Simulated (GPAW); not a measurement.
# LiBr: convergence and level of theory in optics, part 2 of 2

Settings are changed, step by step, from a base run on LiBr.

GPAW 26.7.0; DFT, LDA, plane-wave PAW (GPAW data sets), scalar-relativistic, RPA, optical limit.

So far, electronic dielectric constant ε∞, mean over x, y and z (by symmetry where fewer were run): step 4 (dielectric function, RPA) 3.27.

## 8. ALDA kernel

ALDA on top of RPA lets exchange and correlation respond too.

This step: DFT, LDA, plane-wave PAW (GPAW data sets), scalar-relativistic, linear-response TDDFT with the ALDA kernel, optical limit (GPAW 26.7.0).

df.py

```python
from gpaw.response.df import DielectricFunction

df = DielectricFunction('full.gpw', frequencies={'type': 'nonlinear', 'domega0': 0.03, 'omega2': 8},
                        ecut=50,
                        eta=0.1,
                        nbands=26,
                        txt='df.txt')
for direction in ['x']:
    df.get_dielectric_function(xc='ALDA', direction=direction, filename=f'df_{direction}.csv')
```

Run with:

```sh
> OMP_NUM_THREADS=1 python df.py
```

Numbers of over 12 decimals in the logs are rounded to 6 here.

The log of the run:

```text
Using integrator: PointIntegrator
NonLinearFrequencyDescriptor(from 0.000 to 51.018 eV, 468 points)
Nonperiodic BCs:  [False False False]
Using integrator: PointIntegrator
NonLinearFrequencyDescriptor(from 0.000 to 51.018 eV, 468 points)
Nonperiodic BCs:  [False False False]

Calculating chi0 body with:
    Ground state adapter containing:
    Number of spins: 1
    Number of kpoints: 4096
    Number of irreducible kpoints: 145
    Number of completely occupied states: 4
    Number of partially occupied states: 4

    Linear response parametrization:
    q_c: [0.0, 0.0, 0.0]
[...]
Calculating chi0 optical extensions with:
    Ground state adapter containing:
    Number of spins: 1
    Number of kpoints: 4096
    Number of irreducible kpoints: 145
    Number of completely occupied states: 4
    Number of partially occupied states: 4

    Linear response parametrization:
    Number of frequency points: 468
    Planewave cutoff: 50.0
    Number of bands: 26
    Number of planewaves: 27
    Broadening (eta): 0.1
Integrating chi0 head and wings.

Symmetries of q_c:
    Direct symmetries (Uq -> q): 48
    Indirect symmetries (TUq -> q): 0
In total 48 allowed symmetries.

145 groups of equivalent kpoints. 96.4599609375% reduction.

Integral kind: spectral function wings
```

Wall time 8.4 s (1 thread of Arm Neoverse V1, shared host); peak memory 0.39 GiB.

This step gave:

```
electronic dielectric constant ε∞, mean over x, y and z (by symmetry where fewer were run) : 3.454
main peak of Im epsilon, first axis                                                        : 7.450 eV
```

The Im ε has structure finer than the step of the table below, so its rows give means over 0.5 eV, whole bins alone (the curve runs from 0 to 19.9 eV). Peaks (eV: height): base run 6.28: 4.53, 6.76: 4.98, 7.50: 6.84, 8.89: 4.12; ALDA kernel 6.28: 5.15, 6.76: 5.53, 7.44: 7.31, 9.22: 4.49.

The runs together. Im ε against photon energy; means over each step:

| photon energy (eV) | base run | ALDA kernel |
| --- | --- | --- |
| 0.5 | 0.00359 | 0.00404 |
| 1.0 | 0.00742 | 0.00834 |
| 1.5 | 0.0118 | 0.0132 |
| 2.0 | 0.0170 | 0.0192 |
| 2.5 | 0.0237 | 0.0268 |
| 3.0 | 0.0331 | 0.0377 |
| 3.5 | 0.0478 | 0.0546 |
| 4.0 | 0.0754 | 0.0869 |
| 4.5 | 0.187 | 0.219 |
| 5.0 | 0.691 | 0.821 |
| 5.5 | 1.62 | 2.01 |
| 6.0 | 3.87 | 4.62 |
| 6.5 | 3.89 | 4.46 |
| 7.0 | 4.11 | 4.61 |
| 7.5 | 5.46 | 5.80 |
| 8.0 | 3.17 | 3.21 |
| 8.5 | 3.66 | 4.03 |
| 9.0 | 3.92 | 4.34 |
| 9.5 | 3.71 | 4.16 |
| 10.0 | 3.24 | 3.58 |
| 10.5 | 3.35 | 3.77 |
| 11.0 | 3.21 | 3.22 |
| 11.5 | 2.61 | 2.42 |
| 12.0 | 2.40 | 2.04 |
| 12.5 | 1.48 | 1.27 |
| 13.0 | 0.991 | 0.937 |
| 13.5 | 0.792 | 0.785 |
| 14.0 | 0.719 | 0.724 |
| 14.5 | 0.654 | 0.658 |
| 15.0 | 0.569 | 0.584 |
| 15.5 | 0.619 | 0.639 |
| 16.0 | 0.525 | 0.542 |
| 16.5 | 0.511 | 0.539 |
| 17.0 | 0.530 | 0.559 |
| 17.5 | 0.452 | 0.482 |
| 18.0 | 0.478 | 0.521 |
| 18.5 | 0.477 | 0.524 |
| 19.0 | 0.522 | 0.576 |
| 19.5 | 0.596 | 0.643 |

ε∞ goes from 3.27 to 3.45 and the main peak goes from 7.49 to 7.45 eV, at about the same cost with the bands' step included (this step alone took 8.4 s, against 7.8 s).

## 9. Coarser mesh, 8×8×8

The spectrum is a sum over the zone, so the mesh is the first thing to converge.

This step: DFT, LDA, plane-wave PAW (GPAW data sets), scalar-relativistic, bands at fixed density (GPAW 26.7.0).

nscf.py

```python
from ase.dft.bandgap import bandgap
from gpaw import GPAW, FermiDirac

calc = GPAW('gs.gpw').fixed_density(kpts={'size': (8, 8, 8), 'gamma': True}, nbands=32, convergence={'bands': 26},
                                    occupations=FermiDirac(0.001), txt='nscf.txt')
print('gap (eV)', bandgap(calc, output=None)[0])
print('direct gap (eV)', bandgap(calc, direct=True, output=None)[0])
print('top band over the Fermi level (eV)', min(calc.get_eigenvalues(kpt=k)[25] for k in range(len(calc.get_ibz_k_points()))) - calc.get_fermi_level())
calc.write('full.gpw', mode='all')
```

Run with:

```sh
> OMP_NUM_THREADS=1 python nscf.py
```

The log of the run:

```text
Diagonalizing LCAO Hamiltonian
Converting LCAO to pw mode
convergence criteria:
- Maximum integral of absolute [eigenst]ate change: 4e-08 eV^2 / valence electron
maximum number of iterations: 150

SCF iterations
|iter     |      energy | eigst |  dens |
|iter:   1||             | +3.45 |       |
|iter:   2||             | +1.76 |       |
|iter:   3||             | -0.58 |       |
[...]
|iter:   7||             | -6.21 |       |
|iter:   8||             | -7.27 |       |
|iter:   9||             | -7.81c|       |
SCF steps: 9
  __  _  _
 | _ |_)|_||  |
 |__||  | ||/\| - 26.7.0

Versions:
  Python: 3.12.14
  ASE:    3.29.0
  Numpy:  2.5.5
  Scipy:  1.18.1
  Libxc:  7.0.0

Input parameters:
  mode=PW(ecut=450.000000),
  convergence={'bands': 26},
  gpts=array([20, 20, 20]),
  kpts=MonkhorstPack(size=(8, 8, 8), gamma=True),
  maxiter=150,
  nbands=32,
  occupations=Occupations(name='fermi-dirac', width=0.001, fixmagmom=False),
  parallel={},
  xc=XC(name='LDA')

--- standard output ---
gap (eV) 4.648223
direct gap (eV) 4.648223
top band over the Fermi level (eV) 29.823025
```

Run time: 12 s. Hardware: 1 thread; peak memory 0.15 GiB.

Numbers from this step:

```
gap on the k-mesh : 4.648 eV
```

Against step 3 (now k-mesh 8×8×8), the gap on the k-mesh goes from 4.64 to 4.65 eV.

## 10. Dielectric function on the coarser mesh, 8×8×8

A change of the response mesh tests the sum over the zone.

This step: DFT, LDA, plane-wave PAW (GPAW data sets), scalar-relativistic, RPA, optical limit (GPAW 26.7.0).

Edit df.py of step 8 so:

```diff
@@ -8,2 +8,2 @@
 for direction in ['x']:
-    df.get_dielectric_function(xc='ALDA', direction=direction, filename=f'df_{direction}.csv')
+    df.get_dielectric_function(xc='RPA', direction=direction, filename=f'df_{direction}.csv')
```

Run with:

```sh
> OMP_NUM_THREADS=1 python df.py
```

The log of the run:

```text
Using integrator: PointIntegrator
NonLinearFrequencyDescriptor(from 0.000 to 51.018 eV, 468 points)
Nonperiodic BCs:  [False False False]
Using integrator: PointIntegrator
NonLinearFrequencyDescriptor(from 0.000 to 51.018 eV, 468 points)
Nonperiodic BCs:  [False False False]

Calculating chi0 body with:
    Ground state adapter containing:
    Number of spins: 1
    Number of kpoints: 512
    Number of irreducible kpoints: 29
    Number of completely occupied states: 4
    Number of partially occupied states: 4

    Linear response parametrization:
    q_c: [0.0, 0.0, 0.0]
[...]
Calculating chi0 optical extensions with:
    Ground state adapter containing:
    Number of spins: 1
    Number of kpoints: 512
    Number of irreducible kpoints: 29
    Number of completely occupied states: 4
    Number of partially occupied states: 4

    Linear response parametrization:
    Number of frequency points: 468
    Planewave cutoff: 50.0
    Number of bands: 26
    Number of planewaves: 27
    Broadening (eta): 0.1
Integrating chi0 head and wings.

Symmetries of q_c:
    Direct symmetries (Uq -> q): 48
    Indirect symmetries (TUq -> q): 0
In total 48 allowed symmetries.

29 groups of equivalent kpoints. 94.3359375% reduction.

Integral kind: spectral function wings
```

Elapsed: 2.9 s, on 1 thread; peak memory 0.18 GiB.

This step gave:

```
electronic dielectric constant ε∞, mean over x, y and z (by symmetry where fewer were run) : 3.271
centre of weight of the strongest loss peak in the window                                  : 15.45 eV
```

The sum runs over mesh points 0.25 Å⁻¹ apart with no interpolation, so peaks are partly noise of the mesh and static values carry its error.

The Im ε has structure finer than the step of the table below, so its rows give means over 0.5 eV, whole bins alone (the curve runs from 0 to 19.9 eV). Peaks (eV: height): base run 6.28: 4.53, 6.76: 4.98, 7.50: 6.84, 8.89: 4.12; dielectric function on the coarser mesh, 8×8×8 5.82: 3.99, 6.33: 5.56, 7.44: 6.93, 8.45: 3.97, 8.89: 4.45, 9.62: 4.90, 10.45: 4.35.

The runs together. The Im ε by photon energy; means over each step:

| photon energy (eV) | base run | dielectric function on the coarser mesh, 8×8×8 |
| --- | --- | --- |
| 0.5 | 0.00359 | 0.00361 |
| 1.0 | 0.00742 | 0.00745 |
| 1.5 | 0.0118 | 0.0118 |
| 2.0 | 0.0170 | 0.0171 |
| 2.5 | 0.0237 | 0.0239 |
| 3.0 | 0.0331 | 0.0335 |
| 3.5 | 0.0478 | 0.0486 |
| 4.0 | 0.0754 | 0.0791 |
| 4.5 | 0.187 | 0.263 |
| 5.0 | 0.691 | 0.674 |
| 5.5 | 1.62 | 1.92 |
| 6.0 | 3.87 | 2.89 |
| 6.5 | 3.89 | 4.84 |
| 7.0 | 4.11 | 3.71 |
| 7.5 | 5.46 | 5.32 |
| 8.0 | 3.17 | 3.49 |
| 8.5 | 3.66 | 3.58 |
| 9.0 | 3.92 | 3.98 |
| 9.5 | 3.71 | 4.08 |
| 10.0 | 3.24 | 2.43 |
| 10.5 | 3.35 | 3.65 |
| 11.0 | 3.21 | 3.17 |
| 11.5 | 2.61 | 3.05 |
| 12.0 | 2.40 | 2.04 |
| 12.5 | 1.48 | 1.58 |
| 13.0 | 0.991 | 0.947 |
| 13.5 | 0.792 | 0.690 |
| 14.0 | 0.719 | 0.819 |
| 14.5 | 0.654 | 0.658 |
| 15.0 | 0.569 | 0.622 |
| 15.5 | 0.619 | 0.538 |
| 16.0 | 0.525 | 0.517 |
| 16.5 | 0.511 | 0.548 |
| 17.0 | 0.530 | 0.531 |
| 17.5 | 0.452 | 0.418 |
| 18.0 | 0.478 | 0.479 |
| 18.5 | 0.477 | 0.499 |
| 19.0 | 0.522 | 0.583 |
| 19.5 | 0.596 | 0.516 |

ε∞ stays at 3.27, in 24 % of the base run's time with the bands' step included (this step alone took 2.9 s, against 7.8 s).

## 11. The ladder

Times include the step that made the bands; memory is that of the last step alone.

Times are for 1 thread of Arm Neoverse V1, shared host. Results by setting:

| no. | run | electronic dielectric constant ε∞, mean over x, y and z (by symmetry where fewer were run) | time | memory (GiB) |
| --- | --- | --- | --- | --- |
| 1 | dielectric function, RPA | 3.269 | 63 s | 0.19 |
| 2 | local-field cutoff, 100 eV | 3.245 | 66 s | 0.45 |
| 3 | fewer bands | 3.251 | 60 s | 0.19 |
| 4 | bootstrap kernel with scissors of 2 eV | 3.480 | 63 s | 0.19 |
| 5 | ALDA kernel | 3.454 | 63 s | 0.39 |
| 6 | dielectric function on the coarser mesh, 8×8×8 (k not converged) | 3.271 | 15 s | 0.18 |

## 12. What came out

* electronic dielectric constant ε∞, mean over x, y and z (by symmetry where fewer were run) (RPA): 3.27
* main peak of Im epsilon, first axis: 7.49 eV

In words: ε∞ moves most in “bootstrap kernel with scissors of 2 eV” (+6 %) and “ALDA kernel” (+6 %). It changes by under 1 % in “local-field cutoff, 100 eV”, “fewer bands” and “dielectric function on the coarser mesh, 8×8×8”. On the mesh the gap is 4.64 eV and the least direct gap 4.65 eV. Across the runs of step 11 the electronic dielectric constant ε∞, mean over x, y and z (by symmetry where fewer were run) runs from 3.24 (local-field cutoff, 100 eV) to 3.48 (bootstrap kernel with scissors of 2 eV), while the wall time spans a factor of 4.4. In the base spectrum excitons and phonon-assisted transitions are missing; LDA gaps are as a rule too small, which pulls the onset down and ε∞ up. Long-range and bootstrap kernels model the attraction of electron and hole only roughly. The sum runs over mesh points, so small or evenly spaced maxima can still be ripples of the mesh.

[Machine, clock and banner lines and Python warnings are left out of the logs.]

[Logs are printed without paths, hosts, clocks, repeated set-up lines and the standing remarks that a program may print on its own settings, such as how far it seeks lower states.]

[Hosts, paths, dates, database ids (printed as entryN), source tags and the programs' standing remarks are cut or masked in the printed files.]
